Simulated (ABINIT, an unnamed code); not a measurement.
# Cs (Im-3m): phonons and their coupling to the electrons, part 3 of 5

Wanted: the coupling constant λ of Cs (Im-3m) at ambient pressure.

ABINIT 10.8.3; DFT PBE, scalar-relativistic, plane waves, PseudoDojo norm-conserving pseudopotentials.

So far. Step 6 (Dispersion): All branches are real along the path. Step 7 (Sums over the zone): At 300 K the heat capacity has reached 100 % of the Dulong-Petit value. The relaxed cell has a = 6.157 Å (conventional setting).

### Step 9. Coupling on the Fermi surface

The double-delta sum over the Fermi surface is done by tetrahedra, which need no width.

eph.abi

```
# electron-phonon driver
optdriver 7
eph_task 1
getwfk_filepath "nscfo_WFK"
getddb_filepath "all_DDB"
getdvdb_filepath "all_DVDB"
ddb_ngqpt 4 4 4
eph_intmeth 2
eph_fsewin 0.15
symdynmat 0
dipdip 0
dipquad 0
quadquad 0
ph_ngqpt 12 12 12
ph_nqshift 1
ph_qshift 0.0 0.0 0.0
ph_intmeth 1
ph_smear 3.0 meV
ph_ndivsm 8
ph_nqpath 6
ph_qpath 
    0.0 0.0 0.0
    0.5 -0.5 0.5
    0.0 0.0 0.5
    0.0 0.0 0.0
    0.25 0.25 0.25
    0.5 -0.5 0.5
prtphdos 0

# basis, mesh and filling
ecut 19.0
ngkpt 16 16 16
nshiftk 1
shiftk 0.0 0.0 0.0
istwfk *1
occopt 7
tsmear 0.01
nband 10
nstep 100
diemac 1000000.0
prtebands 0
prtgsr 0

# cell and atoms
acell 3*1.0 Angstrom
rprim 
    -3.078309874 3.078309874 3.078309874
    3.078309874 -3.078309874 3.078309874
    3.078309874 3.078309874 -3.078309874
ntypat 1
znucl 55
natom 1
typat 1
xred 
    0.0 0.0 0.0
pp_dirpath "./pseudo"
pseudos "Cs.upf"
```

Command:

```console
$ mrgdv merge all_DVDB dfpt_gammao_POT1 dfpt_qo_DS1_POT1 dfpt_qo_DS1_POT2 dfpt_qo_DS2_POT1 dfpt_qo_DS2_POT2 dfpt_qo_DS3_POT1 dfpt_qo_DS3_POT3 dfpt_qo_DS4_POT1 dfpt_qo_DS5_POT1 dfpt_qo_DS6_POT1 dfpt_qo_DS6_POT3 dfpt_qo_DS7_POT1
$ OMP_NUM_THREADS=1 mpirun -n 4 abinit eph.abi > eph.log
```

eph.abo, the main output file:

```text
[banners, grids, parts of the stress and lines that vanish by symmetry left out]
- input  file    -> eph.abi
- output file    -> eph.abo
- root for input  files -> ephi
- root for output files -> epho

 Symmetries : space group Im -3 m (#229); Bravais cI (body-center cubic)
================================================================================
 Values of the parameters that define the memory need of the present run
     intxc =       0    ionmov =       0      iscf =       7    lmnmax =       8
     lnmax =       8     mgfft =      40  mpssoang =       4    mqgrid =    3001
     natom =       1  nloc_mem =       1    nspden =       1   nspinor =       1
    nsppol =       1      nsym =      48    n1xccc =    2501    ntypat =       1
    occopt =       7   xclevel =       2
-    mband =          10        mffmem =           1         mkmem =          37
       mpw =        3151          nfft =       64000          nkpt =         145
================================================================================
================================================================================

--------------------------------------------------------------------------------
------------- Echo of variables that govern the present computation ------------
--------------------------------------------------------------------------------
-
- outvars: echo of selected default values
-   iomode0 =  0 , fftalg0 =312 , wfoptalg0 =  0
-
- outvars: echo of global parameters not present in the input file
-  max_nthreads =    1
-
 -outvars: echo values of preprocessed input variables --------
            acell      1.8897261259E+00  1.8897261259E+00  1.8897261259E+00 Bohr
              amu      1.32905430E+02
        ddb_ngqpt        4    4    4
           dipdip           0
          dipquad           0
             ecut      1.90000000E+01 Hartree
       eph_fsewin      1.50000000E-01 Hartree
-          fftalg         312
           istwfk        1    0    0    0    0    0    0    0    1    0
                         0    0    0    0    0    0    0    0    0    0
                         0    0    0    0    0    0    0    0    0    0
                         0    0    0    0    0    0    0    0    0    0
                         0    0    0    0    0    0    0    0    0    0
                       outvar_i_n : Printing only first  50 k-points.
              ixc     -101130
              kpt      0.00000000E+00  0.00000000E+00  0.00000000E+00
                       6.25000000E-02  0.00000000E+00  0.00000000E+00
                       1.25000000E-01  0.00000000E+00  0.00000000E+00
                       1.87500000E-01  0.00000000E+00  0.00000000E+00
                       [...]
                       outvar_i_n : Printing only first  50 k-points.
         kptrlatt       16    0    0      0   16    0      0    0   16
          kptrlen      1.61209939E+02
P           mkmem          37
            natom           1
            nband          10
            ngfft          40      40      40
             nkpt         145
            nstep         100
             nsym          48
           ntypat           1
              occ      2.000000  2.000000  2.000000  2.000000  1.000000  0.000000
                       0.000000  0.000000  0.000000  0.000000
                       2.000000  2.000000  2.000000  2.000000  1.000000  0.000000
                       0.000000  0.000000  0.000000  0.000000
                       [...]
                       prtocc : prtvol=0, do not print more k-points.
           occopt           7
        optdriver           7
       ph_intmeth        1
        ph_ndivsm           8
         ph_ngqpt       12   12   12
        ph_nqpath           6
         ph_smear      1.10247967E-04 Hartree
        prtebands           0
           prtgsr           0
         prtphdos           0
         quadquad           0
            rprim     -3.0783098740E+00  3.0783098740E+00  3.0783098740E+00
                       3.0783098740E+00 -3.0783098740E+00  3.0783098740E+00
                       3.0783098740E+00  3.0783098740E+00 -3.0783098740E+00
          spgroup         229
        symdynmat        0
           symrel      1  0  0   0  1  0   0  0  1      -1  0  0   0 -1  0   0  0 -1
                      -1 -1 -1   0  0  1   0  1  0       1  1  1   0  0 -1   0 -1  0
                       0  1  0   1  0  0  -1 -1 -1       0 -1  0  -1  0  0   1  1  1
                       0  0  1  -1 -1 -1   1  0  0       0  0 -1   1  1  1  -1  0  0
                       [...]
            typat      1
              wtk        0.00024    0.00293    0.00293    0.00293    0.00293    0.00293
                         0.00293    0.00293    0.00146    0.00586    0.01172    0.01172
                         0.01172    0.01172    0.01172    0.01172    0.00586    0.01172
                         0.01172    0.01172    0.01172    0.00586    0.00586    0.01172
                       [...]
                       outvars : Printing only first  50 k-points.
            znucl       55.00000

================================================================================

 chkinp: Checking input parameters for consistency.

================================================================================
== DATASET  1 ==================================================================
-   mpi_nproc: 4, omp_nthreads: 1 (-1 if OMP is not activated)

--- !DatasetInfo
iteration_state: {dtset: 1, }
dimensions: {natom: 1, nkpt: 145, mband: 10, nsppol: 1, nspinor: 1, nspden: 1, mpw: 3151, }
cutoff_energies: {ecut:  19.0, pawecutdg:  -1.0, }
electrons: {nelect:   9.00000000E+00, charge:   0.00000000E+00, occopt:   7.00000000E+00, tsmear:   1.00000000E-02, }
meta: {optdriver: 7, eph_task: 1, }
...

 mkfilename: getwfk from: nscfo_WFK

 mkfilename: getddb from: all_DDB

 mkfilename: getdvdb from: all_DVDB

- Reading GS states from WFK file: nscfo_WFK
- Reading DDB from file: all_DDB
- Reading DVDB from file: all_DVDB

  ==== Info on the Cryst% object ====
 Real(R)+Recip(G) space primitive vectors, cartesian coordinates (Bohr,Bohr^-1):
 R(1)= -5.8171626  5.8171626  5.8171626  G(1)=  0.0000000  0.0859526  0.0859526
 R(2)=  5.8171626 -5.8171626  5.8171626  G(2)=  0.0859526  0.0000000  0.0859526
 R(3)=  5.8171626  5.8171626 -5.8171626  G(3)=  0.0859526  0.0859526  0.0000000
 Unit cell volume ucvol=  7.8739672E+02 bohr^3
 Angles (23,13,12)=  1.09471221E+02  1.09471221E+02  1.09471221E+02 degrees
 Time-reversal symmetry is present
 Reduced atomic positions [iatom, xred, symbol]:
    1)    0.0000000  0.0000000  0.0000000  Cs

 DDB file with 8 blocks has been read.
- Cannot find dielectric tensor and Born effective charges in DDB file: all_DDB
 Values initialized with zeros.
- Cannot find quadrupole tensor in DDB file: all_DDB
 Values initialized with zeros.
       Homogeneous q point set in the B.Z.
 Grid q points  :       64
  1)   0.00000000E+00  0.00000000E+00  0.00000000E+00
  2)   2.50000000E-01  0.00000000E+00  0.00000000E+00
  3)   5.00000000E-01  0.00000000E+00  0.00000000E+00
  4)  -2.50000000E-01  0.00000000E+00  0.00000000E+00
  5)   0.00000000E+00  2.50000000E-01  0.00000000E+00
  6)   2.50000000E-01  2.50000000E-01  0.00000000E+00
  7)   5.00000000E-01  2.50000000E-01  0.00000000E+00
  8)  -2.50000000E-01  2.50000000E-01  0.00000000E+00
  9)   0.00000000E+00  5.00000000E-01  0.00000000E+00
 10)   2.50000000E-01  5.00000000E-01  0.00000000E+00
 11)   5.00000000E-01  5.00000000E-01  0.00000000E+00
 12)  -2.50000000E-01  5.00000000E-01  0.00000000E+00
 13)   0.00000000E+00 -2.50000000E-01  0.00000000E+00
 14)   2.50000000E-01 -2.50000000E-01  0.00000000E+00
[...]
58)   2.50000000E-01  5.00000000E-01 -2.50000000E-01
 59)   5.00000000E-01  5.00000000E-01 -2.50000000E-01
 60)  -2.50000000E-01  5.00000000E-01 -2.50000000E-01
 61)   0.00000000E+00 -2.50000000E-01 -2.50000000E-01
 62)   2.50000000E-01 -2.50000000E-01 -2.50000000E-01
 63)   5.00000000E-01 -2.50000000E-01 -2.50000000E-01
 64)  -2.50000000E-01 -2.50000000E-01 -2.50000000E-01

 The interatomic forces have been obtained

--- Pseudopotential description ------------------------------------------------
- pspini: atom type   1  psp file is ./pseudo/Cs.upf

   2.05349721E+02                                ecore*ucvol(ha*bohr**3)
--------------------------------------------------------------------------------

 Linear tetrahedron method.
 Mesh step:  10.0 (meV) with npts: 3141
 From emin: -24.7 to emax:   6.7 (eV)
 Number of k-points in the IBZ: 145
 Fermi level:   1.39932073E+00 (eV)
 Total electron DOS at Fermi level in states/eV:   1.36721645E+00
 Total number of electrons at eF:    9.0

- Writing electron DOS to file: epho_EDOS

 ==== Fermi surface info ====
 FS integration done with tetrahedron method
 Total number of k-points in the full mesh: 4096
 For spin: 1
    Number of BZ k-points close to the Fermi surface: 4096 [100.0 %]
    Maximum number of bands crossing the Fermi level: 6
    min band: 5
    Max band: 10

 q-point =    0.000000E+00    0.000000E+00    0.000000E+00
 Mode number    Frequency (Ha)  Linewidth (Ha)  Lambda(q,n)
    1        0.000000E+00    0.000000E+00    0.000000E+00
    2        0.000000E+00    0.000000E+00    0.000000E+00
    3        0.000000E+00    0.000000E+00    0.000000E+00

 q-point =    2.500000E-01    0.000000E+00    0.000000E+00
 Mode number    Frequency (Ha)  Linewidth (Ha)  Lambda(q,n)
    1        2.222881E-05    6.651346E-10    1.151700E-02
    2        6.952305E-05    4.187197E-10    7.411873E-04
    3        1.098668E-04    2.150882E-07    1.524565E-01

 q-point =    5.000000E-01    0.000000E+00    0.000000E+00
 Mode number    Frequency (Ha)  Linewidth (Ha)  Lambda(q,n)
    1        3.137453E-05    6.283537E-10    5.461500E-03
    2        9.892729E-05    3.865441E-10    3.379318E-04
    3        1.599267E-04    1.553331E-07    5.196183E-02

 q-point =    2.500000E-01    2.500000E-01    0.000000E+00
 Mode number    Frequency (Ha)  Linewidth (Ha)  Lambda(q,n)
    1        5.964572E-05    6.812745E-08    1.638422E-01
    2        1.106411E-04    2.896770E-08    2.024619E-02
    3        1.454959E-04    1.035442E-07    4.184914E-02

 q-point =    2.500000E-01    2.500000E-01    2.500000E-01
 Mode number    Frequency (Ha)  Linewidth (Ha)  Lambda(q,n)
[...]
q-point =   -2.500000E-01    2.500000E-01    2.500000E-01
 Mode number    Frequency (Ha)  Linewidth (Ha)  Lambda(q,n)
[...]
3        1.103931E-04    1.112812E-07    7.812678E-02

 q-point =    5.000000E-01    5.000000E-01    2.500000E-01
 Mode number    Frequency (Ha)  Linewidth (Ha)  Lambda(q,n)
    1        1.020122E-04    2.033508E-08    1.671876E-02
    2        1.258413E-04    2.889353E-08    1.561049E-02
    3        1.537018E-04    8.230130E-08    2.980651E-02

 q-point =    5.000000E-01    5.000000E-01    5.000000E-01
 Mode number    Frequency (Ha)  Linewidth (Ha)  Lambda(q,n)
    1        1.486886E-04    2.408053E-08    9.319073E-03
    2        1.486886E-04    2.408086E-08    9.319201E-03
    3        1.486886E-04    1.880959E-08    7.279239E-03

 lambda=   0.1501

== END DATASET(S) ==============================================================
================================================================================

 -outvars: echo values of variables after computation
            acell      1.8897261259E+00  1.8897261259E+00  1.8897261259E+00 Bohr
           etotal      0.0000000000E+00
            fcart      0.0000000000E+00  0.0000000000E+00  0.0000000000E+00
           strten      0.0000000000E+00  0.0000000000E+00  0.0000000000E+00
================================================================================
```

This step gave:

```
electron-phonon coupling constant                   : 0.1501
density of states at the Fermi level                : 1.367 states/eV/cell
logarithmic mean frequency weighted by the coupling : 27.8 K
```

Couplings of single modes at the solved wavevectors; frequencies and widths converted from Hartree. Mode couplings:

| q (fractions) | mode | frequency (cm⁻¹) | lambda | linewidth (GHz) |
| --- | --- | --- | --- | --- |
| 0.25 0 0 | 1 | 4.9 | 0.0115 | 0 |
| 0.25 0 0 | 2 | 15.3 | 7.00e-4 | 0 |
| 0.25 0 0 | 3 | 24.1 | 0.1525 | 1.42 |
| 0.5 0 0 | 1 | 6.9 | 0.0055 | 0 |
| 0.5 0 0 | 2 | 21.7 | 3.00e-4 | 0 |
| 0.5 0 0 | 3 | 35.1 | 0.052 | 1.02 |
| 0.25 0.25 0 | 1 | 13.1 | 0.1638 | 0.45 |
| 0.25 0.25 0 | 2 | 24.3 | 0.0202 | 0.19 |
| 0.25 0.25 0 | 3 | 31.9 | 0.0418 | 0.68 |
| 0.25 0.25 0.25 | 1 | 26.1 | 0.0416 | 0.45 |
| 0.25 0.25 0.25 | 2 | 26.1 | 0.0416 | 0.45 |
| 0.25 0.25 0.25 | 3 | 26.1 | 0.0415 | 0.45 |
| -0.25 0.25 0.25 | 1 | 22.2 | 0.0311 | 0.25 |
| -0.25 0.25 0.25 | 2 | 22.2 | 0.0311 | 0.25 |
| -0.25 0.25 0.25 | 3 | 24.2 | 0.0781 | 0.73 |
| 0.5 0.5 0.25 | 1 | 22.4 | 0.0167 | 0.13 |
| 0.5 0.5 0.25 | 2 | 27.6 | 0.0156 | 0.19 |
| 0.5 0.5 0.25 | 3 | 33.7 | 0.0298 | 0.54 |
| 0.5 0.5 0.5 | 1 | 32.6 | 0.0093 | 0.16 |
| 0.5 0.5 0.5 | 2 | 32.6 | 0.0093 | 0.16 |
| 0.5 0.5 0.5 | 3 | 32.6 | 0.0073 | 0.12 |

ω_log is not in the output file: it is worked out here from the mode couplings with the weights of the stars. The run also writes an interpolated α²F; it is smeared by 3 meV, which distorts soft spectra, and is not used here.

λ sums to 0.15 on the q mesh, where the acoustic modes at Γ count as zero; the strongest single coupling, 0.16, is that of mode 1 at q = (0.25 0.25 0) (the Gaussian sums give totals of 0.26 and 0.21).

[end of part 3 of 5]

[Host names and launcher messages were left out of these logs when they were recorded.]

[Logs are printed without paths, hosts, clocks, repeated set-up lines and the standing remarks that a program may print on its own settings, such as how far it seeks lower states.]

[Hosts, paths, dates, database ids (printed as entryN), source tags and the programs' standing remarks are cut or masked in the printed files.]
